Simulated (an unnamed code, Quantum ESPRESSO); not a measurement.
# NaNO3 (R32): zone-centre phonons

Wanted: the vibrations of NaNO3 (R32) at Γ, by two programs.

Program: Quantum ESPRESSO 7.5. Level of theory: DFT LDA, scalar-relativistic, plane waves, GBRV ultrasoft pseudopotentials. Results are calculated unless marked as measured.

Report form: the programs' logs are mostly left out.

**1. Starting point**

Symmetry: R32, No. 155, trigonal system. The conventional cell has a = 5.007 Å, b = 5.007 Å, c = 8.581 Å, α = 90.00°, β = 90.00°, γ = 120.00°. Nearest to Na lie 6 O at 2.38 Å. N has 3 O at 1.26 Å nearest. Nearest to O lie 1 N at 1.26 Å and 2 Na at 2.38 Å. Farther neighbours and most contacts between anions are not listed.

**2. A first look**

A cheap run with smearing and empty bands tells whether the crystal has a gap, which decides between fixed occupations and smearing later on.

probe.in reads:

```
&CONTROL
  calculation = 'scf'
  prefix      = 'x'
  outdir      = './tmp'
  pseudo_dir  = './pseudo'
  tprnfor     = .true.
  tstress     = .true.
  verbosity   = 'high'
/
&SYSTEM
  ibrav       = 0
  nat         = 5
  ntyp        = 3
  ecutwfc     = 45.0
  ecutrho     = 270.0
  occupations = 'smearing'
  smearing    = 'gaussian'
  degauss     = 0.01
/
&ELECTRONS
  conv_thr         = 1.0d-07
  mixing_beta      = 0.7
  electron_maxstep = 100
/
ATOMIC_SPECIES
 Na     22.9898  Na.upf
 N      14.0070  N.upf
 O      15.9990  O.upf
CELL_PARAMETERS angstrom
     2.503463410    1.445375280    2.860441930
    -2.503463410    1.445375280    2.860441930
     0.000000000   -2.890750550    2.860441930
ATOMIC_POSITIONS crystal
 Na     0.000000000   0.000000000   0.000000000
 N      0.500000000   0.500000000   0.500000000
 O      0.500000000   0.751431740   0.248568260
 O      0.248568260   0.500000000   0.751431740
 O      0.751431740   0.248568260   0.500000000
K_POINTS automatic
 6 6 6 0 0 0
```

Command:

```bash
$ OMP_NUM_THREADS=1 mpirun -n 16 pw.x -nk 16 -in probe.in > probe.out
```

Hardware: 16 MPI ranks of Arm Neoverse V2, shared host.

Numbers from this step:

| Property | Result |
| --- | --- |
| volume per atom | 12.42 Å³ |
| pressure | -3.363 GPa |
| gap on the k-mesh | 2.783 eV |

A gap of 2.8 eV opens on this mesh, so the crystal is taken as an insulator; the start stands at -3.4 GPa.

**3. Relaxing the cell and atoms**

The relaxation runs at a cutoff a fifth above that of the response, since stress converges more slowly with the basis than frequencies do. Forces and stress are brought to rest with tight thresholds.

relax.in reads:

```
&CONTROL
  calculation   = 'vc-relax'
  prefix        = 'x'
  outdir        = './tmp'
  pseudo_dir    = './pseudo'
  tprnfor       = .true.
  tstress       = .true.
  forc_conv_thr = 2.0d-05
  etot_conv_thr = 1.0d-07
  nstep         = 40
/
&SYSTEM
  ibrav       = 0
  nat         = 5
  ntyp        = 3
  ecutwfc     = 54
  ecutrho     = 324.0
  occupations = 'fixed'
  nbnd        = 18
/
&ELECTRONS
  conv_thr         = 1.0d-11
  mixing_beta      = 0.7
  electron_maxstep = 100
/
&IONS
/
&CELL
  press_conv_thr = 0.2
/
ATOMIC_SPECIES
 Na     22.9898  Na.upf
 N      14.0070  N.upf
 O      15.9990  O.upf
CELL_PARAMETERS angstrom
     2.503463410    1.445375280    2.860441930
    -2.503463410    1.445375280    2.860441930
     0.000000000   -2.890750550    2.860441930
ATOMIC_POSITIONS crystal
 Na     0.000000000   0.000000000   0.000000000
 N      0.500000000   0.500000000   0.500000000
 O      0.500000000   0.751431740   0.248568260
 O      0.248568260   0.500000000   0.751431740
 O      0.751431740   0.248568260   0.500000000
K_POINTS automatic
 6 6 6 0 0 0
```

Command:

```bash
$ OMP_NUM_THREADS=1 mpirun -n 16 pw.x -nk 16 -in relax.in > relax.out
```

The run stopped without converging: the BFGS search stopped short of its thresholds.

Forces and stress had fallen to the noise beside the minimum, so the last cell was taken on.

Over 16 steps the volume went from 12.42 to 11.76 Å³ an atom and the energy fell by 5.36 meV an atom.

**4. Ground state**

The response is built on this ground state, so it is converged far tighter than an energy would need. With a gap, occupations are fixed, which also allows the response to an electric field.

scf.in reads:

```
&CONTROL
  calculation = 'scf'
  prefix      = 'x'
  outdir      = './tmp'
  pseudo_dir  = './pseudo'
  tprnfor     = .true.
  tstress     = .true.
/
&SYSTEM
  ibrav       = 0
  nat         = 5
  ntyp        = 3
  ecutwfc     = 45.0
  ecutrho     = 270.0
  occupations = 'fixed'
  nbnd        = 18
/
&ELECTRONS
  conv_thr         = 1.0d-12
  mixing_beta      = 0.7
  electron_maxstep = 100
/
ATOMIC_SPECIES
 Na     22.9898  Na.upf
 N      14.0070  N.upf
 O      15.9990  O.upf
CELL_PARAMETERS angstrom
     2.475559591    1.429264998    2.770394810
    -2.475559591    1.429264998    2.770394810
     0.000000000   -2.858529991    2.770394813
ATOMIC_POSITIONS crystal
 Na     0.000000000   0.000000000   0.000000000
 N      0.500000000   0.500000000   0.500000000
 O      0.500000000   0.752291616   0.247708384
 O      0.247708384   0.500000000   0.752291616
 O      0.752291616   0.247708384   0.500000000
K_POINTS automatic
 6 6 6 0 0 0
```

Command:

```bash
$ OMP_NUM_THREADS=1 mpirun -n 16 pw.x -nk 16 -in scf.in > scf.out
```

Read from the output:

```
volume per atom   : 11.76 Å³
pressure          : 0.06367 GPa
gap on the k-mesh : 2.845 eV
```

The cell stands at 0.064 GPa, close enough for phonons.

**5. Zone-centre response**

At q = 0 one unit cell holds all displacements; symmetry groups them into irreducible representations that are solved one by one. The response to a field gives ε∞ and the Born charges, which polar modes need.

ph.in reads:

```
phonons
&INPUTPH
  prefix = 'x'
  outdir = './tmp'
  fildyn = 'g.dyn'
  tr2_ph = 1.0d-18
  epsil  = .true.
/
0.000000000000 0.000000000000 0.000000000000
```

Command:

```bash
$ OMP_NUM_THREADS=1 mpirun -n 16 ph.x -nk 16 -in ph.in > ph.out
```

Read from the output:

* miss of the charge sum rule: 0.007100 e
* largest acoustic frequency at the zone centre before the sum rule: -11.9 cm⁻¹
* highest optical zone-centre mode (no LO-TO term): 1388 cm⁻¹
* lowest optical zone-centre mode: -25.3 cm⁻¹
* mean high-frequency dielectric constant: 2.388
* largest Born charge in size (third of the trace): 2.002 e

Born charge (rows field, columns displacement), before the sum rule (e), principal values of the symmetric part by kind of site:

```
atom  atoms with these values    low  middle   high   mean
 Na1                        1   1.04    1.18   1.18   1.13
  N2                        1   0.11    2.95   2.95   2.00
  O3                        3  -2.02   -0.73  -0.39  -1.05
```

In full for O3:

```
-1.06  0.56  0.03
 0.56 -1.70  0.02
-0.03 -0.02 -0.39
```

High-frequency dielectric tensor:

```
2.62 0.00 0.00
0.00 2.62 0.00
0.00 0.00 1.92
```

The acoustic modes at Γ come out as far as 11.9 cm⁻¹ from zero, where they should vanish, a sizeable error of basis and grid; the Born charges miss their sum rule by 0.0071 e, which is good. The lowest optical mode is imaginary, 25i cm⁻¹, an instability at this level and on this k mesh.

**6. Zone-centre analysis**

A rigid shift of the crystal must cost nothing, but grids and finite bases break this; the acoustic sum rule is imposed before the matrix is diagonalised again. With Born charges the intensities follow; a static dielectric tensor has no meaning with imaginary modes.

dynmat.in reads:

```
&INPUT
  fildyn = 'g.dyn'
  asr    = 'crystal'
  fileig = 'dynmat.eig'
  lperm  = .true.
/
```

Command:

```bash
$ dynmat.x -in dynmat.in > dynmat.out
```

This step gave:

```yaml
lowest_optical_zone_centre_mode: -25.13 cm⁻¹
```

Unit eigenvectors of the mass-weighted matrix after the sum rule; no LO-TO term. Modes at Γ, with each element's share of the kinetic energy (negative means imaginary):

```
mode  frequency (cm⁻¹)  Na %  N %  O %
   1             -25.1    18    1   81
   2               0.0    27   16   56
   3               0.0    27   16   56
   4               0.0    27   16   56
   5             157.1    29    2   69
   6             157.1    29    2   69
   7             250.3    55    6   39
   8             262.8    43    4   53
   9             262.8    43    4   53
  10             729.0     0    8   92
  11             729.0     0    8   92
  12             822.9     0   77   23
  13            1107.4     0    0  100
  14            1388.1     0   70   30
  15            1388.1     0   70   30
```

Displacements in mode 1 (-25.1 cm⁻¹), the largest set to 1:
```
Na1  0.00  0.00 -0.71
N2   0.00  0.00  0.22
O3  -0.87 -0.50  0.27
O4   0.87 -0.50  0.27
O5   0.00  1.00  0.27
```

Displacements in mode 15 (1388.1 cm⁻¹), the largest set to 1:
```
Na1 -0.01  0.00  0.00
N2   1.00  0.00  0.00
O3  -0.18  0.18 -0.01
O4  -0.18 -0.18  0.01
O5  -0.49  0.00  0.00
```

Degenerate modes summed, no LO-TO term; imaginary modes left out. Infrared lines, with heights relative to the strongest:

```
position (cm⁻¹)  lines merged  IR intensity, relative
            157             2                     4.6
            250             1                     2.5
            263             2                     4.7
            729             2                     0.3
            823             1                     0.6
           1107             1                     0.0
           1388             2                     100
```

The rule moves no optical mode by more than 0.2 cm⁻¹.

**7. Sum rules set otherwise (asr no)**

Without the rule the raw error of the acoustic modes shows.

dynmat.in reads:

```
&INPUT
  fildyn = 'g.dyn'
  asr    = 'no'
  fileig = 'dynmat.eig'
  lperm  = .true.
/
```

Command:

```bash
$ dynmat.x -in dynmat.in > dynmat.out
```

This step gave:

- lowest optical zone-centre mode: -25.3 cm⁻¹

Zone-centre frequencies as printed; negative means imaginary. Modes:

```
mode  frequency (cm⁻¹)
   1             -25.3
   2             -11.9
   3             -10.6
   4             -10.6
   5             157.1
   6             157.1
   7             250.3
   8             262.8
   9             262.8
  10               729
  11               729
  12             822.9
  13              1107
  14              1388
  15              1388
```

Against the first rule no mode moves by more than 12.0 cm⁻¹.

**8. Sum rules set otherwise: a sum rule for molecules or wires on a crystal**

This rule also removes rotations, which suits molecules and not a crystal; it is tried to see the harm.

dynmat.in reads:

```
&INPUT
  fildyn = 'g.dyn'
  asr    = 'zero-dim'
  fileig = 'dynmat.eig'
  lperm  = .true.
/
```

Command:

```bash
$ dynmat.x -in dynmat.in > dynmat.out
```

The run ended normally, but on settings that are not sound.

The fault: a sum rule for molecules or wires on a crystal; 3 optical modes are projected out to zero frequency, as if they were rotations.

For a crystal the rule has to be 'simple' or 'crystal'.

Zone-centre frequencies as printed; negative means imaginary. Modes:

```
mode  frequency (cm⁻¹)
   1                 0
   2                 0
   3                 0
   4                 0
   5                 0
   6                 0
   7               211
   8               211
   9             216.8
  10             728.9
  11             728.9
  12             822.5
  13              1107
  14              1387
  15              1387
```

**9. The LO-TO splitting (1 0 0)**

A longitudinal polar mode sets up a macroscopic field that stiffens it; the term hangs on the direction from which q goes to zero.

dynmat.in reads:

```
&INPUT
  fildyn = 'g.dyn'
  asr    = 'crystal'
  fileig = 'dynmat.eig'
  q(1)   = 1.0
  q(2)   = 0.0
  q(3)   = 0.0
/
```

Command:

```bash
$ dynmat.x -in dynmat.in > dynmat.out
```

Hardware: 1 thread.

Numbers from this step:

- highest mode moved by the LO-TO term: 1502 cm⁻¹

Zone-centre frequencies as printed; negative means imaginary. Modes:

```
mode  frequency (cm⁻¹)
   1            -25.13
   2                 0
   3                 0
   4                 0
   5             157.1
   6             184.5
   7             250.3
   8             262.8
   9             292.2
  10               729
  11             729.4
  12             822.9
  13              1107
  14              1388
  15              1502
```

The field moves 4 modes; the highest of them now lies at 1502 cm⁻¹, where the highest that moved away lay at 1388.

**10. Modes along a direction of q (0 0 1)**

dynmat.in reads:

```
&INPUT
  fildyn = 'g.dyn'
  asr    = 'crystal'
  fileig = 'dynmat.eig'
  q(1)   = 0.0
  q(2)   = 0.0
  q(3)   = 1.0
/
```

Command:

```bash
$ dynmat.x -in dynmat.in > dynmat.out
```

Read from the output:

- highest mode moved by the LO-TO term: 826.1 cm⁻¹

Zone-centre frequencies as printed; negative means imaginary. Modes:

```
mode  frequency (cm⁻¹)
   1                 0
   2                 0
   3                 0
   4             60.71
   5             157.1
   6             157.1
   7             262.8
   8             262.8
   9             293.5
  10               729
  11               729
  12             826.1
  13              1107
  14              1388
  15              1388
```

The field moves 3 modes; the highest of them now lies at 826 cm⁻¹, where the highest that moved away lay at 823.

**11. Modes along a direction of q (1 1 1)**

dynmat.in reads:

```
&INPUT
  fildyn = 'g.dyn'
  asr    = 'crystal'
  fileig = 'dynmat.eig'
  q(1)   = 1.0
  q(2)   = 1.0
  q(3)   = 1.0
/
```

Command:

```bash
$ dynmat.x -in dynmat.in > dynmat.out
```

This step gave:

```yaml
highest_mode_moved_by_the_lo_to_term: 1472 cm⁻¹
```

Zone-centre frequencies as printed; negative means imaginary. Modes:

```
mode  frequency (cm⁻¹)
   1                 0
   2                 0
   3                 0
   4             15.58
   5             157.1
   6               178
   7             253.9
   8             262.8
   9             292.5
  10               729
  11             729.3
  12             823.6
  13              1107
  14              1388
  15              1472
```

The field moves 7 modes; the highest of them now lies at 1472 cm⁻¹, where the highest that moved away lay at 1388.

**12. A second program**

The same cell goes through another code, with its own cutoff. It uses its own PAW datasets, so the potentials differ. Its k mesh is centred on Γ.

This step: DFT LDA, scalar-relativistic, plane waves, PAW (unnamed code).

input.yaml reads:

```yaml
crystal:
  lattice:
    - [2.4755595907, 1.4292649978, 2.7703948101]
    - [-2.4755595907, 1.4292649978, 2.7703948101]
    - [0.0, -2.8585299905, 2.7703948127]
  atoms:
    - { symbol: Na, position: [0.0, 0.0, 0.0] }
    - { symbol: "N", position: [0.5, 0.5, 0.5] }
    - { symbol: O, position: [0.5, 0.7522916163, 0.2477083837] }
    - { symbol: O, position: [0.2477083837, 0.5, 0.7522916163] }
    - { symbol: O, position: [0.7522916163, 0.2477083837, 0.5] }
kpoints:
  mp_grid: { grid: [6, 6, 6] }
hamiltonian:
  xc: lda
scf:
  occupations: { method: fixed }
output:
  eigenvalues: true
phonons:
  method: dfpt
  dielectric: true
  rigid_motions: translations
```

Command:

```bash
$ dft run input.yaml --threads 16 --pin off --max-ram 32768MiB --backend cpu --events-out ev --progress --plain --runs-dir out
```

Wall time 15 s (16 threads); peak memory 0.82 GiB; 3 min of CPU time.

This step gave:

- gap on the k-mesh: 2.836 eV
- sum-rule residual before enforcement: 1.68e-4 eV/Å²
- miss of the charge sum rule: 2.13e-5 e
- highest optical zone-centre mode (no LO-TO term): 1358 cm⁻¹
- lowest optical zone-centre mode: 59.36 cm⁻¹
- mean high-frequency dielectric constant: 2.384
- largest Born charge in size (third of the trace): 1.973 e
- mean static dielectric constant: 5.580
- highest mode moved by the LO-TO term: 1471 cm⁻¹

Transverse modes. Infrared lines, with heights relative to the strongest:

```
position (cm⁻¹)  label  IR intensity ((D/Å)²/amu), degenerate modes summed, relative
             59     A2                                                           0.8
            165      E                                                           5.5
            244     A2                                                           2.5
            260      E                                                           4.1
            727      E                                                           0.1
            830     A2                                                           0.6
           1087     A1                                                           0.0
           1358      E                                                           100
```

**13. The two compared: QE GBRV and the unnamed code, PAW**

Worked out from the results:

| Quantity | Value |
| --- | --- |
| root-mean-square difference | 28.38 cm⁻¹ |
| largest difference | 84.49 cm⁻¹ |

The 12 of 12 modes that differ most. Frequencies side by side:

```
q (reciprocal lattice)  mode  QE GBRV (cm⁻¹)  unnamed, PAW (cm⁻¹)
                 0 0 0     1          -25.13               59.36
                 0 0 0     5           157.1               164.9
                 0 0 0     6           157.1               164.9
                 0 0 0     7           250.3               243.6
                 0 0 0     8           262.8               259.6
                 0 0 0     9           262.8               259.6
                 0 0 0    10             729               727.1
                 0 0 0    11             729               727.1
                 0 0 0    12           822.9               829.5
                 0 0 0    13            1107                1087
                 0 0 0    14            1388                1358
                 0 0 0    15            1388                1358
```

The two runs side by side. Further quantities:

```
                                                                               quantity  QE GBRV  unnamed, PAW
                                                                                mean ε∞    2.388        2.384
largest Born charge in size (e; the first before, the second after the charge sum rule)    2.002        1.973
                                                       summed IR intensity ((D/Å)²/amu)    53.22        51.78
```

At the zone centre the largest difference (acoustic modes at Γ apart) is 6 % of the highest mode, but 336 % of the mode at 25i cm⁻¹ on which it sits.

**14. Summary of results**

```
volume per atom                                                        : 11.8 Å³
gap on the k-mesh                                                      : 2.85 eV
highest optical zone-centre mode (no LO-TO term)                       : 1388 cm⁻¹
lowest optical zone-centre mode                                        : -25.1 cm⁻¹
highest mode moved by the LO-TO term                                   : 1502 cm⁻¹
mean high-frequency dielectric constant                                : 2.39
largest Born charge in size (third of the trace)                       : 2.00 e
imaginary optical modes at the zone centre (no q mesh in this session) : yes
largest difference from the unnamed code, PAW                                    : 84.5 cm⁻¹
```

In words: At the LDA level the optical modes of NaNO3 (R32) at the zone centre (no LO-TO term) run from 25i to 1388 cm⁻¹, so the structure is a saddle point. Along the directions run, the highest mode that the macroscopic field moves lies at 1502 cm⁻¹. Of the 12 optical modes, 3 are infrared active alone, 8 are both infrared and Raman active and 1 is Raman active alone. QE GBRV and the unnamed code, PAW differ by 28.4 cm⁻¹ in the root mean square and by 84.5 cm⁻¹ at most, 6.1 % of the highest mode compared (acoustic modes at Γ left out); the two use different potentials, and the cell was not relaxed for the second set. These are harmonic frequencies at zero temperature: anharmonic shifts and linewidths and thermal expansion are left out. The LDA runs differ in the fit of the correlation energy, Perdew-Zunger in some and Perdew-Wang in others. The structure comes from a database and need not be the phase that is stable at ambient conditions.

[Host names and launcher messages were left out of these logs when they were recorded.]

[Logs are printed without paths, hosts, clocks, repeated set-up lines and the standing remarks that a program may print on its own settings, such as how far it seeks lower states.]

[Hosts, paths, dates, database ids (printed as entryN), source tags and the programs' standing remarks are cut or masked in the printed files.]
